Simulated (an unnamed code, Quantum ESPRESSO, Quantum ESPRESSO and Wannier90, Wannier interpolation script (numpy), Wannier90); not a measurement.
## CaCd: intrinsic spin Hall effect

Wanted: a Wannier model of CaCd with spin–orbit coupling and its spin Hall conductivity.

Method: PBE, plane waves, spinors with spin–orbit coupling; Wannier interpolation, in Quantum ESPRESSO and Wannier90.

This is a report of a sequence of runs, with most program output left out.

### Step 1. The starting structure

Symmetry: Pm-3m, No. 221, cubic system. Conventional cell: a = 3.809 Å, b = 3.809 Å, c = 3.809 Å, α = 90.00°, β = 90.00°, γ = 90.00°. Ca has 8 Cd at 3.30 Å nearest. Nearest to Cd lie 8 Ca at 3.30 Å. Farther neighbours are not listed.

The cell is taken from the Materials Project. The cell comes from a database of computed structures and need not be a phase that has been made.

### Step 2. SCF on spinors

A spin Hall current needs spin–orbit coupling here, so the states are spinors from the start. The run fixes the density and the energy scale for the windows of the Wannier step.

File scf.in:

```
&control
  calculation = 'scf', prefix = 'w', outdir = './tmp', pseudo_dir = './pseudo'
/
&system
  ibrav = 0, nat = 2, ntyp = 2
  ecutwfc = 87
  occupations = 'smearing', smearing = 'fd', degauss = 0.003675
  nbnd = 55
  noncolin = .true., lspinorb = .true.
/
&electrons
  conv_thr = 1e-09, mixing_beta = 0.4, mixing_mode = 'plain', electron_maxstep = 100
/
CELL_PARAMETERS angstrom
 3.80926031 0.00000000 0.00000000
 0.00000000 3.80926031 0.00000000
 0.00000000 0.00000000 3.80926031
ATOMIC_SPECIES
 Ca 1.0 Ca.upf
 Cd 1.0 Cd.upf
ATOMIC_POSITIONS crystal
 Ca 0.00000000 0.00000000 0.00000000
 Cd 0.50000000 0.50000000 0.50000000
K_POINTS automatic
 6 6 6 0 0 0
```

Command:

```sh
$ OMP_NUM_THREADS=1 mpirun -n 4 pw.x -nk 4 -in scf.in > scf.out
```

Elapsed: 47 s, on 4 MPI ranks of Arm Neoverse V2, shared host.

Numbers from this step:

- Fermi energy: 9.581 eV

The run, held to time reversal, converged; its Fermi energy lies at 9.58 eV on this program's zero.

### Step 3. States along a path

A path that lies mostly off the mesh serves as the test of the interpolation.

File bands.in:

```
&control
  calculation = 'bands', prefix = 'w', outdir = './tmp', pseudo_dir = './pseudo', verbosity = 'low'
/
&system
  ibrav = 0, nat = 2, ntyp = 2
  ecutwfc = 87
  occupations = 'smearing', smearing = 'fd', degauss = 0.003675
  nbnd = 55
  noncolin = .true., lspinorb = .true.
/
&electrons
  conv_thr = 1e-09, mixing_beta = 0.4, mixing_mode = 'plain', electron_maxstep = 100, diago_full_acc = .true.
/
CELL_PARAMETERS angstrom
 3.80926031 0.00000000 0.00000000
 0.00000000 3.80926031 0.00000000
 0.00000000 0.00000000 3.80926031
ATOMIC_SPECIES
 Ca 1.0 Ca.upf
 Cd 1.0 Cd.upf
ATOMIC_POSITIONS crystal
 Ca 0.00000000 0.00000000 0.00000000
 Cd 0.50000000 0.50000000 0.50000000
K_POINTS crystal_b
6
 0.00000000 0.00000000 0.00000000 10
 0.00000000 0.50000000 0.00000000 10
 0.50000000 0.50000000 0.00000000 10
 0.00000000 0.00000000 0.00000000 10
 0.50000000 0.50000000 0.50000000 10
 0.00000000 0.50000000 0.00000000 10
```

Command:

```sh
$ OMP_NUM_THREADS=1 mpirun -n 4 pw.x -nk 4 -in bands.in > bands.out
```

Elapsed: 1.9 min, on 4 MPI ranks.

### Step 4. States on the Wannier mesh

This interface needs every point of a uniform mesh, without symmetry, and many empty states for the outer window.

File nscf.in:

```
&control
  calculation = 'nscf', prefix = 'w', outdir = './tmp', pseudo_dir = './pseudo', verbosity = 'low'
/
&system
  ibrav = 0, nat = 2, ntyp = 2
  ecutwfc = 87
  occupations = 'smearing', smearing = 'fd', degauss = 0.003675
  nbnd = 90
  noncolin = .true., lspinorb = .true.
  nosym = .true., noinv = .true.
/
&electrons
  conv_thr = 1e-09, mixing_beta = 0.4, mixing_mode = 'plain', electron_maxstep = 100, diago_full_acc = .true.
/
CELL_PARAMETERS angstrom
 3.80926031 0.00000000 0.00000000
 0.00000000 3.80926031 0.00000000
 0.00000000 0.00000000 3.80926031
ATOMIC_SPECIES
 Ca 1.0 Ca.upf
 Cd 1.0 Cd.upf
ATOMIC_POSITIONS crystal
 Ca 0.00000000 0.00000000 0.00000000
 Cd 0.50000000 0.50000000 0.50000000
K_POINTS crystal
64
 0.0000000000 0.0000000000 0.0000000000 0.01562500
 0.0000000000 0.0000000000 0.2500000000 0.01562500
 0.0000000000 0.0000000000 0.5000000000 0.01562500
 ... (the rest of the uniform mesh)
```

Command:

```sh
$ OMP_NUM_THREADS=1 mpirun -n 4 pw.x -nk 4 -in nscf.in > nscf.out
```

It took 4.4 min on 4 MPI ranks.

### Step 5. The interface to Wannier90

Overlaps between neighbouring points give spreads and the position operator; the spin matrices serve the spin current.

File pw2wan.in:

```
&inputpp
  outdir = './tmp', prefix = 'w', seedname = 'w'
  write_mmn = .true., write_amn = .true., write_spn = .true., spn_formatted = .true.
/
```

Command:

```sh
$ OMP_NUM_THREADS=1 mpirun -n 4 pw2wannier90.x -in pw2wan.in > pw2wannier90.out
```

Run time: 40 s. Hardware: 4 MPI ranks; 2.6 min of CPU time.

### Step 6. Wannier90

The subspace is chosen for smoothness across the zone with the frozen states kept; with no localisation steps the functions are the projections of the trial orbitals on that subspace.

File w.win:

```
num_wann = 36
num_bands = 74
exclude_bands = 1-16
dis_win_max = 37.52
dis_froz_max = 12.58
dis_num_iter = 40
dis_conv_tol = 1e-7
dis_mix_ratio = 0.8
num_iter = 0
conv_tol = 1e-6
conv_window = 4
num_print_cycles = 50
guiding_centres = true
spinors = true
spn_formatted = true
write_u_matrices = true
begin projections
f=0.000000,0.000000,0.000000:s;p;d
f=0.500000,0.500000,0.500000:s;p;d
end projections
begin unit_cell_cart
ang
 3.80926031 0.00000000 0.00000000
 0.00000000 3.80926031 0.00000000
 0.00000000 0.00000000 3.80926031
end unit_cell_cart
begin atoms_frac
Ca 0.00000000 0.00000000 0.00000000
Cd 0.50000000 0.50000000 0.50000000
end atoms_frac
mp_grid = 4 4 4
begin kpoints
 0.0000000000 0.0000000000 0.0000000000
 0.0000000000 0.0000000000 0.2500000000
 0.0000000000 0.0000000000 0.5000000000
 ... (the rest of the uniform mesh)
end kpoints
```

Command:

```sh
$ OMP_NUM_THREADS=1 mpirun -n 4 wannier90.x w > wannier90.out
```

Wannier90's subspace iteration was stopped at its cap, which is common practice; the check of the interpolation is the first test of the model.

This step gave:

```
gauge-invariant spread : 35.13 Å²
diagonal spread        : 6.32e-5 Å²
off-diagonal spread    : 25.86 Å²
total spread           : 60.99 Å²
```

### Step 7. Check of the interpolation

Before any sum the model is held against the path.

File w.win:

```
(the same file with)
geninterp = true
```

Command:

```sh
$ OMP_NUM_THREADS=1 postw90.x w > geninterp.out
```

Wannier model against the run's bands. The electronic bands at the labelled points (eV, zero at the Fermi level; # counts the bands kept):

| point | #1 | #2 | #3 | #4 | #5 | #6 | #7 | #8 |
| --- | --- | --- | --- | --- | --- | --- | --- | --- |
| Γ | -6.23 | -6.23 | 1.53 | 1.53 | 1.53 | 1.53 | 4.28 | 4.28 |
| halfway | -5.50 | -5.50 | -0.07 | -0.07 | 1.66 | 1.66 | 2.81 | 2.81 |
| X | -3.88 | -3.88 | -2.65 | -2.65 | 1.79 | 1.79 | 2.29 | 2.29 |
| halfway | -3.50 | -3.50 | -1.83 | -1.83 | 1.10 | 1.10 | 1.97 | 1.97 |
| M | -2.80 | -2.80 | -0.47 | -0.47 | -0.34 | -0.34 | 1.22 | 1.22 |
| halfway | -4.84 | -4.84 | 0.28 | 0.28 | 0.45 | 0.45 | 2.33 | 2.33 |
| Γ | -6.23 | -6.23 | 1.53 | 1.53 | 1.53 | 1.53 | 4.28 | 4.28 |
| halfway | -4.25 | -4.25 | 0.52 | 0.52 | 0.63 | 0.63 | 1.46 | 1.46 |
| R | -0.69 | -0.69 | -0.49 | -0.49 | -0.49 | -0.49 | 0.05 | 0.05 |
| halfway | -3.07 | -3.07 | -1.25 | -1.25 | 0.70 | 0.70 | 2.53 | 2.53 |
| X | -3.88 | -3.88 | -2.65 | -2.65 | 1.79 | 1.79 | 2.29 | 2.29 |

The same for DFT:

| point | #1 | #2 | #3 | #4 | #5 | #6 | #7 | #8 |
| --- | --- | --- | --- | --- | --- | --- | --- | --- |
| Γ | -6.23 | -6.23 | 1.53 | 1.53 | 1.53 | 1.53 | 4.07 | 4.07 |
| X | -3.88 | -3.88 | -2.65 | -2.65 | 1.79 | 1.79 | 2.29 | 2.29 |
| M | -2.80 | -2.80 | -0.47 | -0.47 | -0.34 | -0.34 | 1.22 | 1.22 |
| Γ | -6.23 | -6.23 | 1.53 | 1.53 | 1.53 | 1.53 | 4.07 | 4.07 |
| R | -0.69 | -0.69 | -0.49 | -0.49 | -0.49 | -0.49 | 0.05 | 0.05 |
| X | -3.88 | -3.88 | -2.65 | -2.65 | 1.79 | 1.79 | 2.29 | 2.29 |

Read from the output:

```yaml
miss_along_the_path_near_the_fermi_energy_r_m_s: 0.0288 eV
miss_along_the_path_near_the_fermi_energy_largest: 0.0853 eV
```

### Step 8. Sums over the zone

Now the model is summed over the zone. Several meshes show the convergence; the finer ones use the symmetry of the state to skip equivalent points.

A script takes Wannier90's subspace and gauge as they are, with no iterations of its own, and reads the exact spin matrices. Pairs of states closer than 0.02 eV are damped in the spin and orbital sums (the key broadening serves the optics alone). Meshes are rounded to multiples of the Wannier mesh, and the results are averaged over the point group, which imposes its zeros and equalities. 

File berry.in:

```
seed = w
model = wannier90
reduce_mesh = true
fermi_energy = 9.58128
temperature = 100
threads = 4
electrons = 14
meshes = 24 24 24  56 56 56  84 84 84
outer_window = 0.43 37.52
frozen_window = 0.43 12.58
broadening = 0.1
```

Command:

```sh
$ python berry.py berry.in
```

It took 29 s on 4 threads; peak memory 0.36 GiB; 1.8 min of CPU time.

Counting electrons on the dense mesh moves the Fermi energy by -25 meV from the typed one; the mesh and smearing of the self-consistent run and the miss of the model all enter. All sums of the script use the moved value.

The model follows the run's bands within 1.5 eV of the Fermi energy to 29 meV r.m.s. and 85 meV at worst, inside the 50 and 400 meV that were set as limits.

On the meshes from coarse to fine the spin Hall component z:xy at 100 K reads 104, 116 and 108 (hbar/e) S/cm. The last step changes it by about 7 %.

T = 100 K, mesh [84, 84, 84]. Spin Hall conductivity, z:xy = x:yz = y:zx against shift of the Fermi energy, zero at the neutral filling:

| shift of the Fermi energy (eV) | spin Hall conductivity, z:xy = x:yz = y:zx ((hbar/e) S/cm) |
| --- | --- |
| -1.50 | 11.2 |
| -1.35 | 12.6 |
| -1.20 | 14.6 |
| -1.05 | 17.7 |
| -0.95 | 21.2 |
| -0.80 | 31.3 |
| -0.65 | 43.7 |
| -0.50 | 3.7 |
| -0.35 | -199 |
| -0.20 | 71.6 |
| -0.05 | 106 |
| 0.00 | 108 |
| 0.05 | 111 |
| 0.20 | 112 |
| 0.35 | 113 |
| 0.50 | 105 |
| 0.65 | 81.5 |
| 0.80 | 47.9 |
| 0.95 | -5.6 |
| 1.05 | -23.9 |
| 1.20 | -44.2 |
| 1.35 | -57.5 |
| 1.50 | -50.1 |

Lorentzian half width 0.1 eV; sound only where both levels lie in the frozen window. The interband conductivity, Re xx = Re yy = Re zz by photon energy:

| photon energy (eV) | interband conductivity, Re xx = Re yy = Re zz (S/cm) |
| --- | --- |
| 0.000 | 1339 |
| 0.200 | 2572 |
| 0.400 | 2515 |
| 0.600 | 1482 |
| 0.800 | 1106 |
| 1.000 | 949 |
| 1.200 | 899 |
| 1.400 | 979 |
| 1.600 | 1446 |
| 1.800 | 2200 |
| 2.000 | 2750 |
| 2.200 | 2841 |
| 2.400 | 2757 |
| 2.600 | 2522 |
| 2.800 | 2285 |
| 3.000 | 2201 |
| 3.200 | 2135 |
| 3.400 | 2181 |
| 3.600 | 2270 |
| 3.800 | 2522 |
| 4.000 | 2582 |
| 4.200 | 2572 |
| 4.400 | 2114 |
| 4.600 | 1801 |
| 4.800 | 1583 |
| 5.000 | 1545 |
| 5.200 | 1720 |
| 5.400 | 1891 |
| 5.600 | 1862 |
| 5.800 | 1870 |
| 6.000 | 1755 |

### Step 9. Spin Hall conductivity by postw90

postw90 gives one component by its own formula, as a check of size and sign.

File w.win:

```
(the same file with)
berry = true
berry_task = shc
shc_method = qiao
berry_kmesh = 20 20 20
shc_alpha = 1
shc_beta = 2
shc_gamma = 3
kubo_adpt_smr = false
kubo_smr_fixed_en_width = 0.02
fermi_energy_min = 8.5813
fermi_energy_max = 10.5813
fermi_energy_step = 0.1
```

Command:

```sh
$ OMP_NUM_THREADS=1 mpirun -n 4 postw90.x w > shc.out
```

T = 0 K, mesh [20, 20, 20]. Spin Hall conductivity, z:xy against shift of the Fermi energy, zero at the Fermi energy typed for the model:

| shift of the Fermi energy (eV) | spin Hall conductivity, z:xy ((hbar/e) S/cm) |
| --- | --- |
| -1.000 | 21.8 |
| -0.900 | 21.6 |
| -0.800 | 37.9 |
| -0.700 | 28.1 |
| -0.600 | 26.8 |
| -0.500 | -102 |
| -0.400 | -261 |
| -0.300 | 70 |
| -0.200 | 41.7 |
| -0.100 | 271 |
| 0.000 | 107 |
| 0.100 | 226 |
| 0.200 | 179 |
| 0.300 | -21.4 |
| 0.400 | 492 |
| 0.500 | 300 |
| 0.600 | -110 |
| 0.700 | -4.5 |
| 0.800 | 622 |
| 0.900 | -89.5 |
| 1.000 | -15.4 |

The scan is centred on the Fermi energy typed for the model. At zero temperature and on this coarse mesh it is a rough check: at zero shift it gives 107, and the dense sum at 100 K gave 108 for this component, at a Fermi energy moved by -25 meV.

### Step 10. Size in conductance quanta

The volume an atom is 27.64 Å³, and its cube root, d = 3.02 Å, serves as a length scale. One conductance quantum over that length gives (e²/h)/d = 3.874×10⁻⁵ S / 3.02×10⁻⁸ cm = 1283 S/cm. The computed 108 (ħ/e) × S/cm is 0.08 of that. For a sample with a resistivity of 50 μΩ cm (σ = 2×10⁴ S/cm, a value assumed for the example) the spin Hall angle, θ = (2e/ħ) σ_s/σ, would be 2 × 108/20000 = 1.1 %; authors who leave out the factor 2 quote half of that.

### Step 11. Summary of results

```
spin Hall conductivity z:xy (spin:current,field) at 100 K : 108 (hbar/e) S/cm
Wannier functions                                         : 36, miss along the path 29 meV r.m.s. near the Fermi energy
```

The spin Hall conductivity z:xy is 108 (hbar/e) S/cm. Within ±1.0 eV this spin Hall component is largest in size, about -202, with the Fermi energy shifted by -0.40 eV, and it changes sign in that range; away from zero shift the mesh wasn't checked. Only the intrinsic part is computed; wherever there are carriers, scattering adds side-jump and skew parts of either sign. The cell comes from a database of computed structures and need not be a phase that has been made.

[Logs and program files are shortened in this print: banners, set-up blocks, solver, clock and traceback lines can be left out without a mark of their own.]

[Logs are printed without paths, hosts, clocks, repeated set-up lines and the standing remarks that a program may print on its own settings, such as how far it seeks lower states.]

[Hosts, paths, dates, database ids (printed as entryN), source tags and the programs' standing remarks are cut or masked in the printed files.]

[Where a cell is said to come from a database of computed structures, the database is the Materials Project.]

[Lattice constants of own cells that a recipe calls measured were typed without a cited source.]

[This study's Quantum ESPRESSO runs used version 7.5.]
